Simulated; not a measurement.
# Calculated records

```
ZrO2 (P2_1/c): spin-orbit coupling beyond the local functionals
1.0
     5.14870    0.00000    0.00000
     0.00000    5.20230    0.00000
    -0.84776    0.00000    5.25516
Zr O
4 8
Direct
  0.27620 0.03970 0.20900
  0.72380 0.53970 0.29100
  0.72380 0.96030 0.79100
  0.27620 0.46030 0.70900
  0.44900 0.75590 0.47920
  0.55100 0.25590 0.02080
  0.55100 0.24410 0.52080
  0.44900 0.74410 0.97920
  0.06940 0.33150 0.34630
  0.93060 0.83150 0.15370
  0.93060 0.66850 0.65370
  0.06940 0.16850 0.84630
# method: DFT, HSE06 with spin-orbit coupling, plane waves, PAW (and 1 further level or step)
# program: unnamed code
# settings of one run: cutoff 420 eV, 2×2×2 k-mesh, default PAW, PAW set soft 2
# cost: 2 runs, 1.7 min in all on 1 × NVIDIA H100 80GB HBM3 (shared by 6 runs) with 3 threads of AMD EPYC 7R13 (Zen 3), shared host (the runs of this entry)
# notes: The cell and positions come from the Crystallography Open Database and are kept as given unless a step says otherwise. The lattice is static and excitons are left out.
# HSE06: 5.22 eV
# HSE06+SOC: 5.22 eV
```

[Paths, hosts, dates, memory and timing lines, banners, echoed tables and standing remarks are left out of the program output.]

[Logs are printed without paths, hosts, clocks, repeated set-up lines and the standing remarks that a program may print on its own settings, such as how far it seeks lower states.]

[Runs of the session that timed out or met a known fault of the program may be left out.]

[Cells called generated may have been cut or substituted from an entry of the Crystallography Open Database or the Materials Project.]

[Hosts, paths, dates, database ids (printed as entryN), source tags and the programs' standing remarks are cut or masked in the printed files.]
